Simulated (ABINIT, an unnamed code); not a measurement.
# Selenium (P3_121): zone-centre phonons, part 2 of 3

Which modes does Selenium (P3_121) have at the zone centre?

ABINIT 10.8.3; DFT LDA, scalar-relativistic, plane waves, HGH norm-conserving pseudopotentials.

So far. Step 2 (Relaxation): The volume changes by +0.3 % from the cell with which this run began. Step 3 (Ground state): The cell stands at -1.7 GPa: the relaxation ran with a smoothed and higher cutoff and on another k mesh. The relaxed cell has a = 3.948, c = 5.112 Å (conventional setting).

### 4. Zone-centre response

At q = 0 one unit cell holds all displacements. The response is solved for single atoms along the cell's directions, and symmetry skips those that follow from others. The crystal is treated as a metal, which screens a static field, so no field response is asked.

dfpt_gamma.abi

```

# common to the responses
getwfk_filepath "gso_WFK"
kptopt 2
nqpt 1
qpt 0.0 0.0 0.0
asr 0
chneut 0

# displacements
rfphon 1
rfatpol 1 3
rfdir 1 1 1
tolvrs 1.0d-10
prtwf 0

# basis, mesh and filling
ecut 20.0
ixc 7
ngkpt 10 10 6
nshiftk 1
shiftk 0.0 0.0 0.0
istwfk *1
occopt 7
tsmear 0.001
nband 15
nstep 100
diemac 9.0
prtebands 0
prtgsr 0

# cell and atoms
acell 7.459841174 7.459841174 9.660779081
rprim 
    1.0 0.0 0.0
    -0.5 0.8660254038 0.0
    0.0 0.0 1.0
ntypat 1
znucl 34
natom 3
typat 1 1 1
xred 
    0.2552270436 0.0 1/3
    0.0 0.2552270436 2/3
    0.7447729564 0.7447729564 0.0
pp_dirpath "./pseudo"
pseudos "Se.hgh"
```

Run with:

```bash
$ OMP_NUM_THREADS=1 mpirun -n 4 abinit dfpt_gamma.abi > dfpt_gamma.log
```

Numbers of over 12 decimals in the logs are rounded to 6 here.

dfpt_gamma.abo, the main output file:

```text
[banners, grids, parts of the stress and lines that vanish by symmetry left out]
- input  file    -> dfpt_gamma.abi
- output file    -> dfpt_gamma.abo
- root for input  files -> dfpt_gammai
- root for output files -> dfpt_gammao

 Symmetries : space group P3_1 2 1 (#152); Bravais hP (primitive hexag.)
================================================================================
 Values of the parameters that define the memory need of the present run (RF).
     intxc =       0      iscf =       7    lmnmax =       6     lnmax =       6
     mgfft =      40  mpssoang =       3    mqgrid =    3001     natom =       3
  nloc_mem =       1    nspden =       1   nspinor =       1    nsppol =       1
      nsym =       6    n1xccc =       0    ntypat =       1    occopt =       7
   xclevel =       1
-    mband =          15        mffmem =           1         mkmem =          76
-   mkqmem =          76        mk1mem =          76           mpw =        2009
      nfft =       40960          nkpt =         304
- my_mband =          15
================================================================================
================================================================================

--------------------------------------------------------------------------------
------------- Echo of variables that govern the present computation ------------
--------------------------------------------------------------------------------
-
- outvars: echo of selected default values
-   iomode0 =  0 , fftalg0 =312 , wfoptalg0 =  0
-
- outvars: echo of global parameters not present in the input file
-  max_nthreads =    1
-
 -outvars: echo values of preprocessed input variables
 [... echo left out ...]
================================================================================

 chkinp: Checking input parameters for consistency.

[...]
== DATASET  1 ==================================================================
-   mpi_nproc: 4, omp_nthreads: 1 (-1 if OMP is not activated)

--- !DatasetInfo
iteration_state: {dtset: 1, }
dimensions: {natom: 3, nkpt: 304, mband: 15, nsppol: 1, nspinor: 1, nspden: 1, mpw: 2009, }
cutoff_energies: {ecut:  20.0, pawecutdg:  -1.0, }
electrons: {nelect:   1.80000000E+01, charge:   0.00000000E+00, occopt:   7.00000000E+00, tsmear:   1.00000000E-03, }
meta: {optdriver: 1, rfphon: 1, }
...

 mkfilename: getwfk from: gso_WFK

 Exchange-correlation functional for the present dataset will be:
  LDA: Perdew-Wang 92 LSD fit to Ceperley-Alder data - ixc=7
 Citation for XC functional:
  J.P.Perdew and Y.Wang, PRB 45, 13244 (1992)

 Real(R)+Recip(G) space primitive vectors, cartesian coordinates (Bohr,Bohr^-1):
 R(1)=  7.4598412  0.0000000  0.0000000  G(1)=  0.1340511  0.0773944  0.0000000
 R(2)= -3.7299206  6.4604120  0.0000000  G(2)=  0.0000000  0.1547889  0.0000000
 R(3)=  0.0000000  0.0000000  9.6607791  G(3)=  0.0000000  0.0000000  0.1035113
 Unit cell volume ucvol=  4.6558818E+02 bohr^3
 Angles (23,13,12)=  9.00000000E+01  9.00000000E+01  1.20000000E+02 degrees
 setup1 : take into account q-point for computing boxcut.

 getcut: wavevector=  0.0000  0.0000  0.0000  ngfft=  32  32  40
         ecut(hartree)=     20.000   => boxcut(ratio)=   2.05668

--- Pseudopotential description ------------------------------------------------
- pspini: atom type   1  psp file is ./pseudo/Se.hgh

   5.29499105E+02                                ecore*ucvol(ha*bohr**3)
--------------------------------------------------------------------------------

 ==>  initialize data related to q vector <==

 The list of irreducible perturbations for this q vector is:
    1)    idir= 1    ipert=   1
    2)    idir= 2    ipert=   1
    3)    idir= 3    ipert=   1

[...]
The perturbation idir=   1  ipert=   2 is
 symmetric of a previously calculated perturbation.
 So, its SCF calculation is not needed.

 The perturbation idir=   2  ipert=   2 is
 symmetric of a previously calculated perturbation.
 So, its SCF calculation is not needed.

 The perturbation idir=   3  ipert=   2 is
 symmetric of a previously calculated perturbation.
 So, its SCF calculation is not needed.

 The perturbation idir=   1  ipert=   3 is
 symmetric of a previously calculated perturbation.
 So, its SCF calculation is not needed.

 The perturbation idir=   2  ipert=   3 is
 symmetric of a previously calculated perturbation.
 So, its SCF calculation is not needed.

 The perturbation idir=   3  ipert=   3 is
 symmetric of a previously calculated perturbation.
 So, its SCF calculation is not needed.

--------------------------------------------------------------------------------
 Perturbation wavevector (in red.coord.)   0.000000  0.000000  0.000000
 Perturbation : displacement of atom   1   along direction   1
 Found     2 symmetries that leave the perturbation invariant.

[...]
dfpt_looppert : total number of electrons, from k and k+q
  fully or partially occupied states are    1.800000E+01 and    1.800000E+01.
 Initialisation of the first-order wave-functions :
  ireadwf=   0

--- !BeginCycle
iteration_state: {dtset: 1, }
solver: {iscf: 7, nstep: 100, nline: 4, wfoptalg: 0, }
tolerances: {tolvrs: 1.00E-10, }
...

     iter   2DEtotal(Ha)        deltaE(Ha) residm    vres2
-ETOT  1   67.639564709172     -2.348E+02 4.221E-01 1.085E+05
 ETOT  2   6.950265     -6.069E+01 8.003E-02 5.921E+03
 ETOT  3   3.504161     -3.446E+00 2.431E-03 1.397E+03
 ETOT  4   2.867204     -6.370E-01 2.361E-04 5.035E+01
 ETOT  5   2.846841     -2.036E-02 3.345E-05 1.753E-01
[...]
At SCF step   11       vres2   =  4.01E-11 < tolvrs=  1.00E-10 =>converged.
[...]
Mean square residual over all n,k,spin=   64.089E-17; max=  26.378E-14

 Thirteen components of 2nd-order total energy (hartree) are
 1,2,3: 0th-order hamiltonian combined with 1st-order wavefunctions
     kin0=   3.01009696E+02 eigvalue=   3.12664358E+00  local=  -1.72507470E+02
 4,5,6: 1st-order hamiltonian combined with 1st and 0th-order wfs
 loc psp =  -1.23637297E+02  Hartree=   6.18855286E+01     xc=  -2.68933312E+01
 note that "loc psp" includes a xc core correction that could be resolved
 7,8,9: eventually, occupation + non-local contributions
    edocc=   1.79944696E+01     enl0=   1.14975407E+02   enl1=  -4.75544583E+02
 1-9 gives the relaxation energy (to be shifted if some occ is /=2.0)
   erelax=  -2.99590936E+02
 10,11,12 Non-relaxation  contributions : frozen-wavefunctions and Ewald
 fr.local=   3.65370407E+01 fr.nonlo=   2.33342431E+02  Ewald=   3.25582151E+01
 13,14 Frozen wf xc core corrections (1) and (2)
 frxc 1  =   0.00000000E+00  frxc 2 =   0.00000000E+00
 Resulting in :
 2DEtotal=    0.2846750810E+01 Ha. Also 2DEtotal=    0.774640358488E+02 eV
    (2DErelax=   -2.9959093638E+02 Ha. 2DEnonrelax=    3.0243768720E+02 Ha)
    (  non-var. 2DEtotal :    2.8467472523E+00 Ha)

[...]
Perturbation wavevector (in red.coord.)   0.000000  0.000000  0.000000
 Perturbation : displacement of atom   1   along direction   2
 The set of symmetries contains only one element for this perturbation.

[...]
dfpt_looppert : total number of electrons, from k and k+q
  fully or partially occupied states are    1.800000E+01 and    1.800000E+01.
 Initialisation of the first-order wave-functions :
  ireadwf=   0

--- !BeginCycle
iteration_state: {dtset: 1, }
solver: {iscf: 7, nstep: 100, nline: 4, wfoptalg: 0, }
tolerances: {tolvrs: 1.00E-10, }
...

     iter   2DEtotal(Ha)        deltaE(Ha) residm    vres2
-ETOT  1   57.008998678824     -2.536E+02 4.115E-01 9.525E+04
[...]
At SCF step   12       vres2   =  9.48E-11 < tolvrs=  1.00E-10 =>converged.
[...]
Mean square residual over all n,k,spin=   22.218E-17; max=  26.602E-15

 Thirteen components of 2nd-order total energy (hartree) are
 1,2,3: 0th-order hamiltonian combined with 1st-order wavefunctions
     kin0=   3.14511047E+02 eigvalue=   1.28793061E+00  local=  -1.84427214E+02
 4,5,6: 1st-order hamiltonian combined with 1st and 0th-order wfs
 loc psp =  -1.05518958E+02  Hartree=   6.13979800E+01     xc=  -2.79925027E+01
 note that "loc psp" includes a xc core correction that could be resolved
 7,8,9: eventually, occupation + non-local contributions
    edocc=   1.70834903E+01     enl0=   1.26436312E+02   enl1=  -5.11075129E+02
 1-9 gives the relaxation energy (to be shifted if some occ is /=2.0)
   erelax=  -3.08297044E+02
 10,11,12 Non-relaxation  contributions : frozen-wavefunctions and Ewald
 fr.local=   4.12694082E+01 fr.nonlo=   2.53367236E+02  Ewald=   1.59775458E+01
 13,14 Frozen wf xc core corrections (1) and (2)
 frxc 1  =   0.00000000E+00  frxc 2 =   0.00000000E+00
 Resulting in :
 2DEtotal=    0.2317146003E+01 Ha. Also 2DEtotal=    0.630527548877E+02 eV
    (2DErelax=   -3.0829704371E+02 Ha. 2DEnonrelax=    3.1061418971E+02 Ha)
    (  non-var. 2DEtotal :    2.3171463729E+00 Ha)

[...]
Perturbation wavevector (in red.coord.)   0.000000  0.000000  0.000000
 Perturbation : displacement of atom   1   along direction   3
 The set of symmetries contains only one element for this perturbation.

--------------------------------------------------------------------------------

--------------------------------------------------------------------------------

 dfpt_looppert : total number of electrons, from k and k+q
  fully or partially occupied states are    1.800000E+01 and    1.800000E+01.
 Initialisation of the first-order wave-functions :
  ireadwf=   0

--- !BeginCycle
iteration_state: {dtset: 1, }
solver: {iscf: 7, nstep: 100, nline: 4, wfoptalg: 0, }
tolerances: {tolvrs: 1.00E-10, }
...

     iter   2DEtotal(Ha)        deltaE(Ha) residm    vres2
-ETOT  1   617.88002900375      6.696E+01 1.455E+00 1.848E+06
[...]
ETOT 11   7.034594     -2.501E-10 1.420E-12 3.323E-09
 ETOT 12   7.034594     -2.046E-12 1.341E-13 1.733E-11

 At SCF step   12       vres2   =  1.73E-11 < tolvrs=  1.00E-10 =>converged.
[...]
Mean square residual over all n,k,spin=   25.764E-17; max=  13.408E-14

 Thirteen components of 2nd-order total energy (hartree) are
 1,2,3: 0th-order hamiltonian combined with 1st-order wavefunctions
     kin0=   5.10920066E+02 eigvalue=   4.70634307E+00  local=  -2.94634939E+02
 4,5,6: 1st-order hamiltonian combined with 1st and 0th-order wfs
 loc psp =  -2.96034761E+02  Hartree=   1.42040082E+02     xc=  -4.60318335E+01
 note that "loc psp" includes a xc core correction that could be resolved
 7,8,9: eventually, occupation + non-local contributions
    edocc=   3.21723506E+01     enl0=   1.94717551E+02   enl1=  -7.91744481E+02
 1-9 gives the relaxation energy (to be shifted if some occ is /=2.0)
   erelax=  -5.43889621E+02
 10,11,12 Non-relaxation  contributions : frozen-wavefunctions and Ewald
 fr.local=   5.08460162E+01 fr.nonlo=   3.90839711E+02  Ewald=   1.09238488E+02
 13,14 Frozen wf xc core corrections (1) and (2)
 frxc 1  =   0.00000000E+00  frxc 2 =   0.00000000E+00
 Resulting in :
 2DEtotal=    0.7034594224E+01 Ha. Also 2DEtotal=    0.191421060510E+03 eV
    (2DErelax=   -5.4388962135E+02 Ha. 2DEnonrelax=    5.5092421558E+02 Ha)
    (  non-var. 2DEtotal :    7.0345946943E+00 Ha)

[...]
---- first-order wavefunction calculations are completed ----

 ==> Compute Derivative Database <==

 [... matrices left out ...]
  Phonon wavevector (reduced coordinates) :  0.00000  0.00000  0.00000
 Phonon energies in Hartree :
  -1.061810E-05  1.503476E-05  1.503476E-05  6.177829E-04  6.328403E-04
   6.328403E-04  8.038472E-04  8.971579E-04  8.971579E-04
 Phonon frequencies in cm-1    :
- -2.330403E+00  3.299748E+00  3.299748E+00  1.355877E+02  1.388924E+02
-  1.388924E+02  1.764241E+02  1.969034E+02  1.969034E+02

== END DATASET(S) ==============================================================
================================================================================

 -outvars: echo values of variables after computation
            acell      7.4598411740E+00  7.4598411740E+00  9.6607790810E+00 Bohr
           etotal      7.0345942239E+00
            fcart      0.0000000000E+00  0.0000000000E+00  0.0000000000E+00
           strten      0.0000000000E+00  0.0000000000E+00  0.0000000000E+00
================================================================================
```

Numbers from this step:

| Property | Result |
| --- | --- |
| largest acoustic frequency at the zone centre before the sum rule | 3.3 cm⁻¹ |
| highest optical zone-centre mode (no LO-TO term) | 196.9 cm⁻¹ |
| lowest optical zone-centre mode | 135.6 cm⁻¹ |

The acoustic modes at Γ come out as far as 3.3 cm⁻¹ from zero, where they should vanish, a small numerical error.

### 5. Zone-centre analysis

anaddb reads the merged derivatives and imposes the acoustic sum rule.

anaddb.abi

```
ddb_filepath "gamma_DDB"
output_file "anaddb.abo"
outdata_prefix "anaddb"
asr 1
chneut 1
enunit 2
eivec 1
nph1l 1
qph1l 0.0 0.0 0.0 1.0
```

mrgddb.in

```
gamma_DDB
merged
2
dfpt_gammao_DDB
gso_DDB
```

Run with:

```bash
$ mrgddb < mrgddb.in > mrgddb.log
$ OMP_NUM_THREADS=1 anaddb anaddb.abi > anaddb.log
```

anaddb.abo, the main output file:

```text
-outvars_anaddb: echo values of input variables ----------------------

 Miscellaneous information :
      enunit         2
       eivec         1
         asr         1
 First list of wavevector (reduced coord.) :
       nph1l         1
       qph1l
                     0.00000000E+00  0.00000000E+00  0.00000000E+00    1.000E+00

================================================================================

 read the DDB information and perform some checks

  ==== Info on the Cryst% object ====
 Real(R)+Recip(G) space primitive vectors, cartesian coordinates (Bohr,Bohr^-1):
 R(1)=  7.4598412  0.0000000  0.0000000  G(1)=  0.1340511  0.0773944  0.0000000
 R(2)= -3.7299206  6.4604120  0.0000000  G(2)=  0.0000000  0.1547889  0.0000000
 R(3)=  0.0000000  0.0000000  9.6607791  G(3)=  0.0000000  0.0000000  0.1035113
 Unit cell volume ucvol=  4.6558818E+02 bohr^3
 Angles (23,13,12)=  9.00000000E+01  9.00000000E+01  1.20000000E+02 degrees
 Time-reversal symmetry is present
 Reduced atomic positions [iatom, xred, symbol]:
    1)    0.2552270  0.0000000  0.3333333  Se
    2)   -0.0000000  0.2552270  0.6666667  Se
    3)    0.7447730  0.7447730  0.0000000  Se

 DDB file with 3 blocks has been read.

================================================================================

 Treat the first list of vectors

  Phonon wavevector (reduced coordinates) :  0.00000  0.00000  0.00000
 Phonon energies in Hartree :
   0.000000E+00  0.000000E+00  0.000000E+00  6.175920E-04  6.326804E-04
   6.326804E-04  8.037127E-04  8.972075E-04  8.972075E-04
 Phonon energies in meV     :
-  0.000000E+00  0.000000E+00  0.000000E+00  1.680553E+01  1.721611E+01
-  1.721611E+01  2.187014E+01  2.441426E+01  2.441426E+01
 Phonon frequencies in cm-1    :
-  0.000000E+00  0.000000E+00  0.000000E+00  1.355458E+02  1.388573E+02
-  1.388573E+02  1.763945E+02  1.969143E+02  1.969143E+02
 Phonon frequencies in Thz     :
-  0.000000E+00  0.000000E+00  0.000000E+00  4.063560E+00  4.162837E+00
-  4.162837E+00  5.288175E+00  5.903342E+00  5.903342E+00
 Phonon energies in Kelvin  :
-  0.000000E+00  0.000000E+00  0.000000E+00  1.950201E+02  1.997847E+02
-  1.997847E+02  2.537924E+02  2.833157E+02  2.833157E+02

 Eigendisplacements
 (will be given, for each mode : in cartesian coordinates
   for each atom the real part of the displacement vector,
   then the imaginary part of the displacement vector - absolute values smaller than 1.0d-7 are set to zero)
  Mode number    1   Energy    0.000000E+00
 Attention : low frequency mode.
   (Could be unstable or acoustic mode)
-  1  0.00000000E+00  0.00000000E+00  1.52179359E-03
-     0.00000000E+00  0.00000000E+00  0.00000000E+00
-  2  0.00000000E+00  0.00000000E+00  1.52179359E-03
-     0.00000000E+00  0.00000000E+00  0.00000000E+00
-  3  0.00000000E+00  0.00000000E+00  1.52179359E-03
-     0.00000000E+00  0.00000000E+00  0.00000000E+00
  Mode number    2   Energy    0.000000E+00
 Attention : low frequency mode.
   (Could be unstable or acoustic mode)
-  1  0.00000000E+00 -1.52179304E-03  0.00000000E+00
-     0.00000000E+00  0.00000000E+00  0.00000000E+00
-  2  0.00000000E+00 -1.52179387E-03  0.00000000E+00
-     0.00000000E+00  0.00000000E+00  0.00000000E+00
-  3  0.00000000E+00 -1.52179387E-03  0.00000000E+00
-     0.00000000E+00  0.00000000E+00  0.00000000E+00
  Mode number    3   Energy    0.000000E+00
 Attention : low frequency mode.
   (Could be unstable or acoustic mode)
-  1  1.52179415E-03  0.00000000E+00  0.00000000E+00
-     0.00000000E+00  0.00000000E+00  0.00000000E+00
-  2  1.52179332E-03  0.00000000E+00  0.00000000E+00
-     0.00000000E+00  0.00000000E+00  0.00000000E+00
-  3  1.52179332E-03  0.00000000E+00  0.00000000E+00
-     0.00000000E+00  0.00000000E+00  0.00000000E+00
  Mode number    4   Energy    6.175920E-04
;  1  0.00000000E+00  1.52179360E-03  0.00000000E+00
;     0.00000000E+00  0.00000000E+00  0.00000000E+00
;  2 -1.31791191E-03 -7.60896798E-04  0.00000000E+00
;     0.00000000E+00  0.00000000E+00  0.00000000E+00
;  3  1.31791191E-03 -7.60896798E-04  0.00000000E+00
;     0.00000000E+00  0.00000000E+00  0.00000000E+00
  Mode number    5   Energy    6.326804E-04
-  1  2.04245043E-06  1.48501293E-03 -4.70296023E-04
-     0.00000000E+00  0.00000000E+00  0.00000000E+00
-  2  1.28503734E-03 -7.44274669E-04  2.34587837E-04
-     0.00000000E+00  0.00000000E+00  0.00000000E+00
-  3 -1.28707980E-03 -7.40737040E-04  2.35708186E-04
-     0.00000000E+00  0.00000000E+00  0.00000000E+00
  Mode number    6   Energy    6.326804E-04
-  1  1.48501212E-03 -2.04245154E-06  6.46833991E-07
-     0.00000000E+00  0.00000000E+00  0.00000000E+00
-  2 -7.44275481E-04 -1.28503734E-03 -4.07611720E-04
-     0.00000000E+00  0.00000000E+00  0.00000000E+00
-  3 -7.40737852E-04  1.28707979E-03  4.06964886E-04
-     0.00000000E+00  0.00000000E+00  0.00000000E+00
  Mode number    7   Energy    8.037127E-04
;  1  1.52179360E-03  0.00000000E+00  0.00000000E+00
;     0.00000000E+00  0.00000000E+00  0.00000000E+00
;  2 -7.60896798E-04  1.31791191E-03  0.00000000E+00
;     0.00000000E+00  0.00000000E+00  0.00000000E+00
;  3 -7.60896798E-04 -1.31791191E-03  0.00000000E+00
;     0.00000000E+00  0.00000000E+00  0.00000000E+00
  Mode number    8   Energy    8.972075E-04
-  1  6.87553214E-06  3.32479461E-04  2.09967792E-03
-     0.00000000E+00  0.00000000E+00  0.00000000E+00
-  2  2.84497244E-04 -1.72193043E-04 -1.01223560E-03
-     0.00000000E+00  0.00000000E+00  0.00000000E+00
-  3 -2.91372821E-04 -1.60284247E-04 -1.08744232E-03
-     0.00000000E+00  0.00000000E+00  0.00000000E+00
  Mode number    9   Energy    8.972075E-04
-  1  3.32478014E-04 -6.87556207E-06 -4.34206247E-05
-     0.00000000E+00  0.00000000E+00  0.00000000E+00
-  2 -1.72194491E-04 -2.84497274E-04  1.84008473E-03
-     0.00000000E+00  0.00000000E+00  0.00000000E+00
-  3 -1.60285694E-04  2.91372791E-04 -1.79666411E-03
-     0.00000000E+00  0.00000000E+00  0.00000000E+00

 Analysis of degeneracies and characters (maximum tolerance=1.00E-06 a.u.)
 For each vibration mode, or group of modes if degenerate,
 the characters are given for each symmetry operation (see the list in the log file).
 Symmetry characters of vibration mode #   1
       degenerate with vibration modes #   2 to    3
  3.0 -1.0  0.0 -1.0  0.0 -1.0
 Symmetry characters of vibration mode #   4
  1.0 -1.0  1.0 -1.0  1.0 -1.0
 Symmetry characters of vibration mode #   5
        degenerate with vibration mode #   6
  2.0 -0.0 -1.0  0.0 -1.0 -0.0
 Symmetry characters of vibration mode #   7
  1.0  1.0  1.0  1.0  1.0  1.0
 Symmetry characters of vibration mode #   8
        degenerate with vibration mode #   9
  2.0  0.0 -1.0  0.0 -1.0  0.0
-
```

No LO-TO term; unit eigenvectors of the mass-weighted matrix, from anaddb's displacements. Modes at Γ:

```csv
mode,frequency (cm⁻¹)
1,0.0
2,0.0
3,0.0
4,135.5
5,138.9
6,138.9
7,176.4
8,196.9
9,196.9
```

Displacements in mode 4 (135.5 cm⁻¹), the largest set to 1:
```
Se1  0.00  1.00  0.00
Se2 -0.87 -0.50  0.00
Se3  0.87 -0.50  0.00
```

Displacements in mode 8 (196.9 cm⁻¹), the largest set to 1:
```
Se1  0.00  0.16  1.00
Se2  0.14 -0.08 -0.48
Se3 -0.14 -0.08 -0.52
```

The rule moves no optical mode by more than 0.1 cm⁻¹.

[end of part 2 of 3]

[Host names and launcher messages were left out of these logs when they were recorded.]

[Logs are printed without paths, hosts, clocks, repeated set-up lines and the standing remarks that a program may print on its own settings, such as how far it seeks lower states.]

[Hosts, paths, dates, database ids (printed as entryN), source tags and the programs' standing remarks are cut or masked in the printed files.]
